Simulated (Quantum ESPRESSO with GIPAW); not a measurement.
# 17O and 91Zr NMR of ZrO2, calculated

Wanted: NMR shieldings for each site of ZrO2.

Method: DFT, PBEsol, plane-wave PAW (pslibrary 1.0.0 recipes), scalar-relativistic, GIPAW; a patched development version of the program, in Quantum ESPRESSO with GIPAW 8.0dev (patched build).

## 1. Set-up

It takes space group P4_2/mnm (No. 136, tetragonal). The conventional cell has a = 4.868 Å, b = 4.868 Å, c = 3.259 Å, α = 90.00°, β = 90.00°, γ = 90.00°. Nearest to Zr lie 6 O at 2.10 to 2.11 Å. Nearest to O lie 3 Zr at 2.10 to 2.11 Å. Farther neighbours and most contacts between anions are not listed.

The cell is a computed entry of the Materials Project; it need not be the form that is stable at ambient conditions.

## 2. The SCF step

The shielding is a linear response of the occupied states, which this run provides. It is converged far beyond what an energy needs, since the response uses the wavefunctions themselves. No empty states are asked for: the response is solved without them. The mesh has a spacing of 0.33 Å⁻¹ at most. The PAW files were made with ld1.x from the pslibrary 1.0.0 recipes, with GIPAW reconstruction switched on.

The input, scf.in:

```
&control
  calculation = 'scf'
  prefix = 'x'
  outdir = './tmp/'
  pseudo_dir = './'
/
&system
  ibrav = 0
  nat = 6
  ntyp = 2
  ecutwfc = 55
  ecutrho = 330
  nbnd = 24
/
&electrons
  conv_thr = 1.0d-10
  mixing_beta = 0.7
  electron_maxstep = 100
/
ATOMIC_SPECIES
  Zr 91.224 Zr.pbesol-spn-kjpaw_psl.1.0.0-gipaw.UPF
  O 15.999 O.pbesol-n-kjpaw_psl.1.0.0-gipaw.UPF
CELL_PARAMETERS angstrom
  4.86770750 0.00000000 0.00000000
  0.00000000 4.86770750 0.00000000
  0.00000000 0.00000000 3.25879982
ATOMIC_POSITIONS crystal
  Zr 0.50000000 0.50000000 0.50000000
  Zr 0.00000000 0.00000000 0.00000000
  O 0.30559733 0.69440267 0.00000000
  O 0.80559733 0.80559733 0.50000000
  O 0.19440267 0.19440267 0.50000000
  O 0.69440267 0.30559733 0.00000000
K_POINTS automatic
  4 4 6 1 1 1
```

Started as:

```bash
> mpirun -np 4 pw.x -nk 4 -in scf.in > scf.out
```

Output:

```text
using ibrav=0 with symmetry is DISCOURAGED, use correct ibrav instead

     bravais-lattice index     =            0
     lattice parameter (alat)  =       9.1986  a.u.
     unit-cell volume          =     521.0786 (a.u.)^3
     number of atoms/cell      =            6
     number of atomic types    =            2
     number of electrons       =        48.00
     number of Kohn-Sham states=           24
     kinetic-energy cutoff     =      55.0000  Ry
     charge density cutoff     =     330.0000  Ry
     scf convergence threshold =      1.0E-10
     mixing beta               =       0.7000
     number of iterations used =            8  plain     mixing
     Exchange-correlation= SLA-PW-PSX-PSC
                           (   1   4  10   8   0   0   0)
[...]
Zr               12.00    91.22400     Zr( 1.00)
     O                 6.00    15.99900     O ( 1.00)

     16 Sym. Ops., with inversion, found ( 8 have fractional translation)
[...]
number of k points=     9
[...]
Dense  grid:    52763 G-vectors     FFT dimensions: (  54,  54,  36)

     Smooth grid:    28765 G-vectors     FFT dimensions: (  48,  48,  30)

     Check: negative core charge=   -0.000005

     Initial potential from superposition of free atoms

     starting charge      47.9961, renormalised to      48.0000
     Starting wfcs are   42 randomized atomic wfcs

     Self-consistent Calculation

     iteration #  1     ecut=    55.00 Ry     beta= 0.70
     Davidson diagonalization with overlap
     ethr =  1.00E-02,  avg # of iterations =  1.0

     total energy              =    -770.52713406 Ry
     estimated scf accuracy    <       2.20406456 Ry

     iteration #  2     ecut=    55.00 Ry     beta= 0.70
     Davidson diagonalization with overlap
     ethr =  4.59E-03,  avg # of iterations =  6.8

     total energy              =    -771.41495693 Ry
     estimated scf accuracy    <       2.61508275 Ry

     iteration #  3     ecut=    55.00 Ry     beta= 0.70
     Davidson diagonalization with overlap
     ethr =  4.59E-03,  avg # of iterations =  2.0

     total energy              =    -771.32619897 Ry
     estimated scf accuracy    <       0.50595054 Ry

[...]
total energy              =    -771.77367561 Ry
[...]
iteration # 34     ecut=    55.00 Ry     beta= 0.70
     Davidson diagonalization with overlap
     ethr =  4.07E-13,  avg # of iterations =  3.4

     total energy              =    -771.77367561 Ry
     estimated scf accuracy    <          4.6E-10 Ry

     iteration # 35     ecut=    55.00 Ry     beta= 0.70
     Davidson diagonalization with overlap
     ethr =  4.07E-13,  avg # of iterations =  6.1

     End of self-consistent calculation
     [one-electron energies left out]

!    total energy              =    -771.77367561 Ry
     total all-electron energy =    -14988.110697 Ry
     estimated scf accuracy    <          3.0E-11 Ry

     The total energy is the sum of the following terms:
     one-electron contribution =     -77.94221469 Ry
     hartree contribution      =      67.35862771 Ry
     xc contribution           =     -65.32370790 Ry
     ewald contribution        =    -247.12639905 Ry
     one-center paw contrib.   =    -448.73998169 Ry

     convergence has been achieved in  35 iterations
[...]
JOB DONE.
```

Wall time 46 s (4 MPI ranks of Arm Neoverse V1, shared host); peak memory 0.61 GiB.

It converged in 35 cycles to an estimated accuracy of 3e-11 Ry, on 9 irreducible k-points.

## 3. Magnetic response

A uniform field breaks periodicity, so gipaw.x applies it as a wave of small q and takes the limit. It solves for the first-order states, builds the induced current and gets the field at each nucleus by Biot–Savart; the PAW spheres add what the smooth waves miss near the nuclei. pawproj makes the reconstruction use the PAW data sets' own projectors.

The input, nmr.in:

```
&inputgipaw
  job = 'nmr'
  prefix = 'x'
  tmp_dir = './tmp/'
  restart_mode = 'from_scratch'
  verbosity = 'low'
  q_gipaw = 0.01
  spline_ps = .true.
  conv_threshold = 1.0d-11
  use_nmr_macroscopic_shape = .false.
  pawproj(1) = .true.
  pawproj(2) = .true.
/
```

Started as:

```bash
> mpirun -np 4 gipaw.x -in nmr.in > nmr.out
```

Output:

```text
[banner, memory and clock lines left out]
[a note of our patched build left out]

     Parallelizing q-star over 1 images

     IMPORTANT: XC functional enforced from input :
     Exchange-correlation= PBESOL
                           (   1   4  10   8   0   0   0)
     Any further DFT definition will be discarded
     Please, verify this is what you really want

     Check: negative core charge=   -0.000005
[...]
projs nearly linearly dependent: l=0  n1,n2= 1, 2  s=  0.99376748
[...]
alpha_pv=     94.7452 eV

     spline_ps is .false., expect some extrapolation errors

     q-space interpolation up to    66.00 Rydberg

     GIPAW job: nmr
     NMR macroscopic correction: no
[...]
Computing the magnetic susceptibility     isolve=0    ethr=  0.1000E-10
     Starting from scratch
     k-point #    1 of     9      pool #  1    cpu time:       1.0
[...]
End of magnetic susceptibility calculation

     f-sum rule (1st term):
           -49.6490          0.0000          0.0000
             0.0000        -49.6490          0.0000
             0.0000          0.0000        -49.6253

     f-sum rule (2nd term):
            -0.6665          0.0000          0.0000
             0.0000         -0.6665          0.0000
             0.0000          0.0000         -0.6761

     f-sum rule (should be   -50.3078):
           -50.3155          0.0000          0.0000
             0.0000        -50.3155          0.0000
             0.0000          0.0000        -50.3014

[... susceptibilities left out ...]
     Contributions to the NMR chemical shifts: -------------------------------

     Macroscopic shape contribution in ppm:                    0.00
             0.0000          0.0000          0.0000
             0.0000          0.0000          0.0000
             0.0000          0.0000          0.0000

     Core contribution in ppm:

     Atom  1  Zr  pos: (  0.500000  0.500000  0.334737)  core sigma:        3666.73
     Atom  2  Zr  pos: (  0.000000  0.000000  0.000000)  core sigma:        3666.73
     Atom  3  O   pos: (  0.305597  0.694403  0.000000)  core sigma:         270.50
     Atom  4  O   pos: (  0.805597  0.805597  0.334737)  core sigma:         270.50
     Atom  5  O   pos: (  0.194403  0.194403  0.334737)  core sigma:         270.50
     Atom  6  O   pos: (  0.694403  0.305597  0.000000)  core sigma:         270.50

     Bare contribution in ppm:

     Atom  1  Zr  pos: (  0.500000  0.500000  0.334737)  bare sigma:         -35.01
[...]
Atom  2  Zr  pos: (  0.000000  0.000000  0.000000)  bare sigma:         -35.01
[...]
Atom  3  O   pos: (  0.305597  0.694403  0.000000)  bare sigma:         -61.56
[...]
Atom  4  O   pos: (  0.805597  0.805597  0.334737)  bare sigma:         -61.56
[...]
Atom  5  O   pos: (  0.194403  0.194403  0.334737)  bare sigma:         -61.56
[...]
Atom  6  O   pos: (  0.694403  0.305597  0.000000)  bare sigma:         -61.56
[...]
Diamagnetic contribution in ppm:

     Atom  1  Zr  pos: (  0.500000  0.500000  0.334737)  dia sigma:         -27.44
[...]
Atom  2  Zr  pos: (  0.000000  0.000000  0.000000)  dia sigma:         -27.44
[...]
Atom  3  O   pos: (  0.305597  0.694403  0.000000)  dia sigma:          17.58
[...]
Atom  4  O   pos: (  0.805597  0.805597  0.334737)  dia sigma:          17.58
[...]
Atom  5  O   pos: (  0.194403  0.194403  0.334737)  dia sigma:          17.58
[...]
Atom  6  O   pos: (  0.694403  0.305597  0.000000)  dia sigma:          17.58
[...]
Paramagnetic contribution in ppm:

     Atom  1  Zr  pos: (  0.500000  0.500000  0.334737)  para sigma:       -2968.35
[...]
Atom  2  Zr  pos: (  0.000000  0.000000  0.000000)  para sigma:       -2968.35
[...]
Atom  3  O   pos: (  0.305597  0.694403  0.000000)  para sigma:        -214.56
[...]
Atom  4  O   pos: (  0.805597  0.805597  0.334737)  para sigma:        -214.56
[...]
Atom  5  O   pos: (  0.194403  0.194403  0.334737)  para sigma:        -214.56
[...]
Atom  6  O   pos: (  0.694403  0.305597  0.000000)  para sigma:        -214.56
[...]
Paramagnetic US occ-occ contribution in ppm:

     Atom  1  Zr  pos: (  0.500000  0.500000  0.334737)  para_oo sigma:         -12.75
[...]
Atom  2  Zr  pos: (  0.000000  0.000000  0.000000)  para_oo sigma:         -12.75
[...]
Atom  3  O   pos: (  0.305597  0.694403  0.000000)  para_oo sigma:           1.09
[...]
Atom  4  O   pos: (  0.805597  0.805597  0.334737)  para_oo sigma:           1.09
[...]
Atom  5  O   pos: (  0.194403  0.194403  0.334737)  para_oo sigma:           1.09
[...]
Atom  6  O   pos: (  0.694403  0.305597  0.000000)  para_oo sigma:           1.09
[...]
Paramagnetic US L_R Q_R contribution in ppm:

     Atom  1  Zr  pos: (  0.500000  0.500000  0.334737)  para_lq sigma:        1016.91
[...]
Atom  2  Zr  pos: (  0.000000  0.000000  0.000000)  para_lq sigma:        1016.91
[...]
Atom  3  O   pos: (  0.305597  0.694403  0.000000)  para_lq sigma:        -211.56
[...]
Atom  4  O   pos: (  0.805597  0.805597  0.334737)  para_lq sigma:        -211.56
[...]
Atom  5  O   pos: (  0.194403  0.194403  0.334737)  para_lq sigma:        -211.56
[...]
Atom  6  O   pos: (  0.694403  0.305597  0.000000)  para_lq sigma:        -211.56
[...]
Total NMR chemical shifts in ppm: ---------------------------------------
     (adopting the Simpson convention for anisotropy and asymmetry)-----------

     Atom  1  Zr  pos: (  0.500000  0.500000  0.334737)  Total sigma:        1640.08
          1650.4711        178.4994         -0.0000
           178.4994       1650.4711          0.0000
            -0.0000          0.0000       1619.3002

     Zr      1    anisotropy:    283.33    eta:    0.7800
[...]
Atom  2  Zr  pos: (  0.000000  0.000000  0.000000)  Total sigma:        1640.08
[... its tensor is left out ...]
     Atom  3  O   pos: (  0.305597  0.694403  0.000000)  Total sigma:        -198.51
          -201.1222       -136.7993          0.0000
          -136.7993       -201.1222          0.0000
            -0.0000         -0.0000       -193.2728

     O       3    anisotropy:   -209.12    eta:    0.9249
[...]
Atom  4  O   pos: (  0.805597  0.805597  0.334737)  Total sigma:        -198.51
[... its tensor is left out ...]
     Atom  5  O   pos: (  0.194403  0.194403  0.334737)  Total sigma:        -198.51
[... its tensor is left out ...]
     Atom  6  O   pos: (  0.694403  0.305597  0.000000)  Total sigma:        -198.51
[... its tensor is left out ...]
```

Wall time 2.6 min (4 MPI ranks); peak memory 0.34 GiB.

The f-sum rule is met to 0.0077 of 50.3 (0.02 %). Converged shieldings require that this miss be small, but a small miss does not prove them.

From the symmetric part of each tensor, with principal values σ11 ≤ σ22 ≤ σ33: σ_iso is their mean, the span is σ33 − σ11 and the skew 3(σ_iso − σ22)/span. (gipaw.x prints an anisotropy in another convention.)

```csv
site,atom no.,atoms in cell,σ_iso (ppm),span (ppm),skew
Zr,1,2,1640,357,0.17
O,3,4,-198.5,273.6,-0.06
```

The macroscopic shape term is switched off. For a spherical sample the valence susceptibility of this run would add about 3 ppm to every site, a rough estimate, since the susceptibility converges slowly and lacks part of the PAW terms. Differences within the crystal don't depend on it, but shieldings of different compounds can't be compared to better than a few ppm without it.

In this run the largest span among the lighter atoms is that of O (site symmetry m2m), with principal values -337.9, -193.3 and -64.3 ppm.

17O and 91Zr also have a quadrupolar coupling here. It is not given: on PAW files the efg job of this gipaw.x leaves out the augmentation charge of neighbouring atoms and can miss by tens of per cent.

## 4. From shieldings to shifts

Covalently bonded atoms count as neighbours within 1.18 times the sum of their radii. Otherwise a cation's neighbours lie within 1.2 times its shortest bond (1.3 for large cations, each anion's radius taken off where they differ), and an anion's are the cations that count it.

```csv
site,atom no.,atoms in cell,surroundings,bonds (Å),σ_iso (ppm)
Zr,1,2,ZrO6,2.10 to 2.11,1640
O,3,4,bound to Zr3,2.10 to 2.11,-198.5
```

## 5. Other settings and structures

Each row names what was changed: another mesh tests the sampling of the zone; another functional shows how far the paramagnetic term hangs on the exchange-correlation form; another cutoff tests the basis.

Changes of σ_iso (ppm) against the run above (PBEsol, cutoffs 55 and 330 Ry, mesh 4×4×6, 13 min). Times are CPU times of pw.x and gipaw.x together, on 4 MPI ranks of Arm Neoverse V1, shared host; on a shared host they are rough.

```csv
run,CPU time,f-sum miss,Zr,O
mesh 5×5×7,31 min,0.0036,-0.2,-0.2
PBE,14 min,0.0074,+20.5,+8.1
cutoffs 45 and 330 Ry,10 min,0.018,-3.3,-0.4
```

The largest move is +20.5 ppm, on Zr, from PBE.

## 6. Results

```json
{
  "17O shielding without shape term": "-198.5 ppm",
  "91Zr shielding without shape term": "1640 ppm"
}
```

**Reading.** 17O has one site (bound to Zr3), with isotropic shielding -198.5 ppm (shape term left out). A shift needs a reference, δ = σ_ref − σ, fixed on measured compounds; for 17O of this kind at this level too few were at hand, or they scattered too widely about a line, so none is given. Going to mesh 5×5×7 changes no isotropic shielding by more than 0.25 ppm, so the main run is converged in that respect. A higher cutoff was not carried through on these files. The cheaper run with cutoffs 45 and 330 Ry takes about 75 % of the time and is off by 0.41 ppm on O, and by 3.3 ppm at most. The largest change with the functional is 20.5 ppm in absolute shielding; part of that drops out once each functional has its own reference line. The scalar-relativistic files are used with non-relativistic response operators, which weighs most on the heavy atoms' own shieldings. This build of gipaw.x prints that it is not audited and that its numbers are no references by themselves. It also reports spline_ps as false although the input sets it; why was not traced. pw.x warned of eigenvalues not converged in some cycles of 2 ground-state runs, which then met the threshold.

[Banner, clock, file and message-heading lines were taken out of the pw.x and gipaw.x logs.]

[Logs are printed without paths, hosts, clocks, repeated set-up lines and the standing remarks that a program may print on its own settings, such as how far it seeks lower states.]

[Hosts, paths, dates, database ids (printed as entryN), source tags and the programs' standing remarks are cut or masked in the printed files.]

[Where no reference line passes its bar on scatter, no shift is given, so a measured shift of this compound may stand uncompared.]
